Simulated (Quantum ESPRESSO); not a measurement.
# Monolayer SrPb2N2: surface electronic structure, part 3 of 10

How far below the vacuum do the levels of monolayer SrPb2N2 lie, and where along the normal do they sit?

Quantum ESPRESSO 7.5; DFT, PBEsol, plane waves, ultrasoft GBRV pseudopotentials, scalar-relativistic (the session's first sound run).

So far. Step 2 (The crystal that the slab is cut from): At this level the gap is 0.32 eV on the k-mesh of the self-consistent run, which can miss the band edges.

**4. Self-consistent run**

The self-consistent run comes first.

The input, scf.in:

```
&control
  calculation = 'scf'
  prefix = 'pes'
  outdir = './tmp'
  pseudo_dir = './pp'
  tprnfor = .true.
/
&system
  ibrav = 0
  nat = 5
  ntyp = 3
  ecutwfc = 40.0
  ecutrho = 200.0
  occupations = 'smearing'
  nbnd = 32
  smearing = 'fd'
  degauss = 0.00147
/
&electrons
  conv_thr = 3e-08
  mixing_beta = 0.3
  electron_maxstep = 120
  mixing_mode = 'local-TF'
/
ATOMIC_SPECIES
Pb 207.2000 pb_pbesol_v1.uspp.F.UPF
N 14.0070 n_pbesol_v1.2.uspp.F.UPF
Sr 87.6200 sr_pbesol_v1.uspp.F.UPF
CELL_PARAMETERS angstrom
 3.504228780 0.000000000 0.000000000
 -1.752114390 3.034751150 0.000000000
 0.000000000 0.000000000 20.807360460
ATOMIC_POSITIONS crystal
Pb 0.333333330 0.666666670 0.638475230
N 0.666666670 0.333333330 0.577171420
Sr 0.000000000 0.000000000 0.500000000
N 0.333333330 0.666666670 0.422828580
Pb 0.666666670 0.333333330 0.361524770
K_POINTS automatic
12 12 1 0 0 0
```

The run is started by

```
$ OMP_NUM_THREADS=1 mpirun -n 4 pw.x -nk 4 -in scf.in > scf.out
```

Log:

```text
[banner, memory and clock lines left out]
Program PWSCF v.7.5 starts

          URL

     Message from routine setup:
     using ibrav=0 with symmetry is DISCOURAGED, use correct ibrav instead

     G-vector sticks info

     bravais-lattice index     =            0
     lattice parameter (alat)  =       6.6220  a.u.
     unit-cell volume          =    1493.2383 (a.u.)^3
     number of atoms/cell      =            5
     number of atomic types    =            3
     number of electrons       =        48.00
     number of Kohn-Sham states=           32
     kinetic-energy cutoff     =      40.0000  Ry
     charge density cutoff     =     200.0000  Ry
     scf convergence threshold =      3.0E-08
     mixing beta               =       0.3000
     number of iterations used =            8  local-TF  mixing
     Exchange-correlation= SLA  PW   PSX  PSC
                           (   1   4  10   8   0   0   0)

     celldm(1)=   6.622033  celldm(2)=   0.000000  celldm(3)=   0.000000
     celldm(4)=   0.000000  celldm(5)=   0.000000  celldm(6)=   0.000000

     crystal axes: (cart. coord. in units of alat)
               a(1) = (   1.000000   0.000000   0.000000 )
               a(2) = (  -0.500000   0.866025   0.000000 )
               a(3) = (   0.000000   0.000000   5.937786 )

     reciprocal axes: (cart. coord. in units 2 pi/alat)
               b(1) = (  1.000000  0.577350 -0.000000 )
               b(2) = (  0.000000  1.154701  0.000000 )
               b(3) = (  0.000000 -0.000000  0.168413 )

     PseudoPot. # 1 for Pb read from file:
     ./pp/pb_pbesol_v1.uspp.F.UPF
     Pseudo is Ultrasoft + core correction, Zval = 14.0
     Generated by new atomic code, or converted to UPF format
     Using radial grid of  899 points,  6 beta functions with:
                l(1) =   0
                l(2) =   0
                l(3) =   1
                l(4) =   1
                l(5) =   2
                l(6) =   2
     Q(r) pseudized with  6 coefficients,  rinner =    1.000   1.000   1.000
                                                       1.000   1.000

     PseudoPot. # 2 for N  read from file:
     ./pp/n_pbesol_v1.2.uspp.F.UPF
     Pseudo is Ultrasoft + core correction, Zval =  5.0
     Generated by new atomic code, or converted to UPF format
     Using radial grid of  729 points,  4 beta functions with:
                l(1) =   0
                l(2) =   0
                l(3) =   1
                l(4) =   1
     Q(r) pseudized with  8 coefficients,  rinner =    0.900   0.900   0.900

     PseudoPot. # 3 for Sr read from file:
     ./pp/sr_pbesol_v1.uspp.F.UPF
     Pseudo is Ultrasoft + core correction, Zval = 10.0
     Generated by new atomic code, or converted to UPF format
     Using radial grid of  883 points,  6 beta functions with:
                l(1) =   0
                l(2) =   0
                l(3) =   1
                l(4) =   1
                l(5) =   2
                l(6) =   2
     Q(r) pseudized with  6 coefficients,  rinner =    1.400   1.400   1.400
                                                       1.400   1.400

     atomic species   valence    mass     pseudopotential
     Pb               14.00   207.20000     Pb( 1.00)
     N                 5.00    14.00700     N ( 1.00)
     Sr               10.00    87.62000     Sr( 1.00)

     12 Sym. Ops., with inversion, found

   Cartesian axes

     site n.     atom                  positions (alat units)
         1        Pb     tau(   1) = (  -0.0000000   0.5773503   3.7911293  )
         2        N      tau(   2) = (   0.5000000   0.2886751   3.4271204  )
         3        Sr     tau(   3) = (   0.0000000   0.0000000   2.9688930  )
         4        N      tau(   4) = (  -0.0000000   0.5773503   2.5106656  )
         5        Pb     tau(   5) = (   0.5000000   0.2886751   2.1466567  )

     number of k points=    19  Fermi-Dirac smearing, width (Ry)=  0.0015
                       cart. coord. in units 2pi/alat
        k(    1) = (   0.0000000   0.0000000   0.0000000), wk =   0.0138889
        k(    2) = (   0.0000000   0.0962250   0.0000000), wk =   0.0833333
        k(    3) = (   0.0000000   0.1924501   0.0000000), wk =   0.0833333
        k(    4) = (   0.0000000   0.2886751   0.0000000), wk =   0.0833333
        k(    5) = (   0.0000000   0.3849002   0.0000000), wk =   0.0833333
        k(    6) = (   0.0000000   0.4811252   0.0000000), wk =   0.0833333
        k(    7) = (   0.0000000  -0.5773503   0.0000000), wk =   0.0416667
        k(    8) = (   0.0833333   0.1443376   0.0000000), wk =   0.0833333
        k(    9) = (   0.0833333   0.2405626   0.0000000), wk =   0.1666667
        k(   10) = (   0.0833333   0.3367877   0.0000000), wk =   0.1666667
        k(   11) = (   0.0833333   0.4330127   0.0000000), wk =   0.1666667
        k(   12) = (   0.0833333   0.5292377   0.0000000), wk =   0.1666667
        k(   13) = (   0.1666667   0.2886751   0.0000000), wk =   0.0833333
        k(   14) = (   0.1666667   0.3849002   0.0000000), wk =   0.1666667
        k(   15) = (   0.1666667   0.4811252   0.0000000), wk =   0.1666667
        k(   16) = (   0.1666667   0.5773503   0.0000000), wk =   0.0833333
        k(   17) = (   0.2500000   0.4330127   0.0000000), wk =   0.0833333
        k(   18) = (   0.2500000   0.5292377   0.0000000), wk =   0.1666667
        k(   19) = (   0.3333333   0.5773503   0.0000000), wk =   0.0277778

     Dense  grid:    71295 G-vectors     FFT dimensions: (  30,  30, 180)

     Smooth grid:    51057 G-vectors     FFT dimensions: (  27,  27, 160)

     Check: negative core charge=   -0.000006

     Initial potential from superposition of free atoms

     starting charge      47.9650, renormalised to      48.0000

     negative rho (up, down):  9.423E-02 0.000E+00
     Starting wfcs are   39 randomized atomic wfcs

     per-process dynamical memory:    70.6 Mb

     Self-consistent Calculation

     iteration #  1     ecut=    40.00 Ry     beta= 0.30
     Davidson diagonalization with overlap
     ethr =  1.00E-02,  avg # of iterations =  2.2

     negative rho (up, down):  9.172E-02 0.000E+00

     total energy              =    -438.20977543 Ry
     estimated scf accuracy    <       3.05526464 Ry

     iteration #  2     ecut=    40.00 Ry     beta= 0.30
     Davidson diagonalization with overlap
     ethr =  6.37E-03,  avg # of iterations =  1.0

     negative rho (up, down):  9.063E-02 0.000E+00

     total energy              =    -437.99223119 Ry
     estimated scf accuracy    <       1.30110613 Ry

     iteration #  3     ecut=    40.00 Ry     beta= 0.30
[...]
estimated scf accuracy    <       0.04613173 Ry

     iteration #  7     ecut=    40.00 Ry     beta= 0.30
     Davidson diagonalization with overlap
     ethr =  7.69E-05,  avg # of iterations =  4.2

     negative rho (up, down):  9.696E-02 0.000E+00

     total energy              =    -438.08269615 Ry
     estimated scf accuracy    <       0.01397577 Ry

     iteration #  8     ecut=    40.00 Ry     beta= 0.30
     Davidson diagonalization with overlap
     ethr =  2.91E-05,  avg # of iterations =  3.7

     negative rho (up, down):  9.601E-02 0.000E+00

     total energy              =    -438.08109388 Ry
     estimated scf accuracy    <       0.00590743 Ry

     iteration #  9     ecut=    40.00 Ry     beta= 0.30
     Davidson diagonalization with overlap
     ethr =  1.23E-05,  avg # of iterations =  6.2

     negative rho (up, down):  9.962E-02 0.000E+00

     total energy              =    -438.08159370 Ry
     estimated scf accuracy    <       0.00136627 Ry

     iteration # 10     ecut=    40.00 Ry     beta= 0.30
     Davidson diagonalization with overlap
     ethr =  2.85E-06,  avg # of iterations =  6.1

     negative rho (up, down):  1.014E-01 0.000E+00

     total energy              =    -438.08172953 Ry
     estimated scf accuracy    <       0.00098489 Ry

     iteration # 11     ecut=    40.00 Ry     beta= 0.30
     Davidson diagonalization with overlap
     ethr =  2.05E-06,  avg # of iterations =  4.3

     negative rho (up, down):  9.962E-02 0.000E+00

     total energy              =    -438.08176493 Ry
     estimated scf accuracy    <       0.00033778 Ry

     iteration # 12     ecut=    40.00 Ry     beta= 0.30
     Davidson diagonalization with overlap
     ethr =  7.04E-07,  avg # of iterations =  3.2

     negative rho (up, down):  9.769E-02 0.000E+00

     total energy              =    -438.08181254 Ry
     estimated scf accuracy    <       0.00003566 Ry

     iteration # 13     ecut=    40.00 Ry     beta= 0.30
     Davidson diagonalization with overlap
     ethr =  7.43E-08,  avg # of iterations =  8.9

     negative rho (up, down):  9.806E-02 0.000E+00

     total energy              =    -438.08184879 Ry
     estimated scf accuracy    <       0.00000697 Ry

     iteration # 14     ecut=    40.00 Ry     beta= 0.30
     Davidson diagonalization with overlap
     ethr =  1.45E-08,  avg # of iterations =  5.6

     negative rho (up, down):  9.846E-02 0.000E+00

     total energy              =    -438.08185254 Ry
     estimated scf accuracy    <       0.00000240 Ry

     iteration # 15     ecut=    40.00 Ry     beta= 0.30
     Davidson diagonalization with overlap
     ethr =  4.99E-09,  avg # of iterations =  2.8

     negative rho (up, down):  9.858E-02 0.000E+00

     total energy              =    -438.08185266 Ry
     estimated scf accuracy    <       0.00000037 Ry

     iteration # 16     ecut=    40.00 Ry     beta= 0.30
     Davidson diagonalization with overlap
     ethr =  7.62E-10,  avg # of iterations =  6.8

     negative rho (up, down):  9.851E-02 0.000E+00

     total energy              =    -438.08185301 Ry
     estimated scf accuracy    <       0.00000006 Ry

     iteration # 17     ecut=    40.00 Ry     beta= 0.30
     Davidson diagonalization with overlap
     ethr =  1.21E-10,  avg # of iterations =  4.2

     negative rho (up, down):  9.853E-02 0.000E+00

     End of self-consistent calculation

          k = 0.0000 0.0000 0.0000 (  6415 PWs)   bands (ev):

   -31.2597 -14.3506 -14.0262 -14.0260 -14.0235 -14.0235 -14.0211 -14.0211
   -13.8251 -13.8251 -13.8228 -13.8228 -12.9274 -12.9274 -11.9337 -10.7215
    -5.2748  -5.0030   0.4158   0.8907   0.8907   1.4677   1.4677   1.7651
     3.4352   4.0363   6.0363   6.5381   6.5430   7.4829   7.8474   7.8474

          k = 0.0000 0.0962 0.0000 (  6441 PWs)   bands (ev):

   -31.2508 -14.3412 -14.0544 -14.0390 -14.0061 -14.0037 -14.0016 -13.9976
   -13.8459 -13.8288 -13.8255 -13.8039 -13.0840 -12.9439 -11.7453 -10.6912
    -5.2119  -5.0046   0.4113   0.6760   0.8610   1.1246   1.3891   1.8145
     3.8583   4.1591   6.1605   6.5747   6.6304   7.5689   7.6018   7.9957

          k = 0.0000 0.1925 0.0000 (  6413 PWs)   bands (ev):

   -31.2261 -14.3318 -14.1232 -14.0528 -13.9681 -13.9603 -13.9589 -13.9561
   -13.8913 -13.8385 -13.8325 -13.7338 -13.3785 -12.9884 -11.3332 -10.6007
    -5.0802  -4.9958  -0.0594   0.3221   0.7585   1.0269   1.1996   1.6848
     4.4096   4.7409   6.2765   6.5802   6.8399   7.1400   7.4575   7.6972

          k = 0.0000 0.2887 0.0000 (  6388 PWs)   bands (ev):

   -31.1921 -14.3634 -14.2342 -14.0697 -13.9670 -13.9407 -13.8995 -13.8939
   -13.8903 -13.8457 -13.8382 -13.6349 -13.5973 -13.0477 -10.8359 -10.4463
    -5.0686  -4.9087  -0.7246  -0.0344   0.5709   0.9927   1.0782   1.5496
     4.7467   5.1551   5.8473   5.9496   6.6427   7.1841   7.5735   8.0044

          k = 0.0000 0.3849 0.0000 (  6356 PWs)   bands (ev):

[...]
k = 0.0000 0.4811 0.0000 (  6362 PWs)   bands (ev):

[...]
k = 0.0000-0.5774 0.0000 (  6354 PWs)   bands (ev):

[...]
k = 0.0833 0.1443 0.0000 (  6429 PWs)   bands (ev):

[...]
k = 0.0833 0.2406 0.0000 (  6382 PWs)   bands (ev):

[...]
k = 0.0833 0.3368 0.0000 (  6377 PWs)   bands (ev):

[...]
k = 0.0833 0.4330 0.0000 (  6369 PWs)   bands (ev):

[...]
k = 0.0833 0.5292 0.0000 (  6370 PWs)   bands (ev):

[...]
k = 0.1667 0.2887 0.0000 (  6373 PWs)   bands (ev):

[...]
k = 0.1667 0.3849 0.0000 (  6377 PWs)   bands (ev):

[...]
k = 0.1667 0.4811 0.0000 (  6385 PWs)   bands (ev):

[...]
k = 0.1667 0.5774 0.0000 (  6374 PWs)   bands (ev):

[...]
k = 0.2500 0.4330 0.0000 (  6391 PWs)   bands (ev):

[...]
k = 0.2500 0.5292 0.0000 (  6359 PWs)   bands (ev):

   -31.1105 -14.5099 -14.3800 -14.0436 -13.9772 -13.9503 -13.9312 -13.8839
   -13.8516 -13.8376 -13.8132 -13.7083 -13.5270 -13.2461  -9.7892  -9.5383
    -5.1728  -5.0923  -1.3104  -0.9434  -0.2807   0.0528   1.0289   1.1296
     4.4903   4.6015   5.8464   6.1227   6.6655   7.3367   7.9856   8.2669

          k = 0.3333 0.5774 0.0000 (  6348 PWs)   bands (ev):

   -31.1058 -14.4382 -14.4382 -14.0472 -13.9440 -13.9092 -13.9092 -13.8855
   -13.8812 -13.8497 -13.8497 -13.6593 -13.6593 -13.2291  -9.5938  -9.5938
    -5.1283  -5.1283  -1.5294  -0.8913  -0.1407  -0.1407   1.0686   1.0686
     4.5055   4.7815   5.6437   5.6437   7.2342   7.2342   8.2445   8.2445

     the Fermi energy is     3.0149 ev

!    total energy              =    -438.08185303 Ry
     estimated scf accuracy    <       0.00000003 Ry
     smearing contrib. (-TS)   =      -0.00000000 Ry
     internal energy E=F+TS    =    -438.08185303 Ry

     The total energy is F=E-TS. E is the sum of the following terms:
     one-electron contribution =   -1900.98498008 Ry
     hartree contribution      =     969.53248601 Ry
     xc contribution           =    -155.00635326 Ry
     ewald contribution        =     648.37699430 Ry

     convergence has been achieved in  17 iterations

     negative rho (up, down):  9.853E-02 0.000E+00

     Forces acting on atoms (cartesian axes, Ry/au):

     atom    1 type  1   force =     0.00000000    0.00000000    0.00454760
     atom    2 type  2   force =     0.00000000   -0.00000000   -0.00060783
     atom    3 type  3   force =     0.00000000    0.00000000    0.00000000
     atom    4 type  2   force =     0.00000000    0.00000000    0.00060783
     atom    5 type  1   force =     0.00000000    0.00000000   -0.00454760

     Total force =     0.006488     Total SCF correction =     0.000146

     XML data file, charge density, pseudopotentials, collected wavefunctions

                                        0.00s GPU  (     465 calls)
```

Elapsed: 47 s, on 4 MPI ranks of Arm Neoverse V1, shared host; 3.1 min of CPU time.

This step gave:

```
free energy       : -5960.4073 eV
Fermi energy      : 3.015 eV
gap on the k-mesh : 1.621 eV
```

**5. Planar potential and vacuum level**

pp.x writes the bare plus Hartree potential and average.x takes its planar mean, whose flat part in the vacuum is the vacuum level.

The input, pp.in:

```
&inputpp
  prefix = 'pes'
  outdir = './tmp'
  filplot = 'v.dat'
  plot_num = 11
/
```

The input, average.in:

```
1
v.dat
1.0
400
3
3.779
```

The run is started by

```
$ OMP_NUM_THREADS=1 pp.x -in pp.in > pp.out
$ OMP_NUM_THREADS=1 average.x < average.in > average.out
```

Log:

```text
[banner, memory and clock lines left out]
Program POST-PROC v.7.5 starts

          URL

     ./tmp/pes.save/

     IMPORTANT: XC functional enforced from input :
     Exchange-correlation= PBESOL
                           (   1   4  10   8   0   0   0)
     Any further DFT definition will be discarded
     Please, verify this is what you really want

     G-vector sticks info

     Check: negative core charge=   -0.000006

     negative rho (up, down):  9.853E-02 0.000E+00

     Calling punch_plot, plot_num =  11
     Writing data to file  v.dat
     Message from routine chdens:
     namelist plot not found or invalid, exiting
```

Run time: 2.2 s. Hardware: 1 MPI rank.

This step gave:

```
ionisation potential, upper face                                    : 4.766 eV
upper vacuum level less the lowest empty level (Kohn–Sham affinity) : 3.145 eV
ionisation potential, lower face                                    : 4.766 eV
```

From the valence-band maximum. Planar mean, electrostatic potential against z:

z (Å), planar mean, electrostatic potential (eV) and a bar from the least value:
```
      0.0        4.8 ##############################
      0.5        4.8 ##############################
      1.0        4.8 ##############################
      1.5        4.8 ##############################
      2.0        4.8 ##############################
      2.5        4.8 ##############################
      3.0        4.8 ##############################
      3.5        4.8 ##############################
      4.0        4.8 ##############################
      4.5        4.7 ##############################
      5.0        4.7 ##############################
      5.5        4.5 ##############################
      6.0        3.7 #############################
      6.5        0.8 #########################
      7.0       -8.6 ##############
      7.5      -15.0 ######
      8.0       -9.9 ############
      8.5       -5.1 ##################
      9.0       -4.2 ###################
      9.5       -1.0 #######################
     10.0      -12.2 #########
     10.5      -19.7 
     11.0       -6.3 ################
     11.5       -0.6 #######################
     12.0       -6.0 #################
     12.5       -5.3 ##################
     13.0      -13.0 ########
     13.5      -13.9 #######
     14.0       -4.4 ###################
     14.5        2.4 ###########################
     15.0        4.1 #############################
     15.5        4.6 ##############################
     16.0        4.7 ##############################
     16.5        4.8 ##############################
     17.0        4.8 ##############################
     17.5        4.8 ##############################
     18.0        4.8 ##############################
     18.5        4.8 ##############################
     19.0        4.8 ##############################
     19.5        4.8 ##############################
     20.0        4.8 ##############################
     20.5        4.8 ##############################
```

(Part 3 of 10 ends here.)

[Logs are printed without paths, hosts, clocks, repeated set-up lines and the standing remarks that a program may print on its own settings, such as how far it seeks lower states.]

[Hosts, paths, dates, database ids (printed as entryN), source tags and the programs' standing remarks are cut or masked in the printed files.]

[Maps of the electrostatic potential energy from the unnamed code leave out the sawtooth potential of an applied field or a dipole correction, so their vacuum need not be flat; work functions include it.]
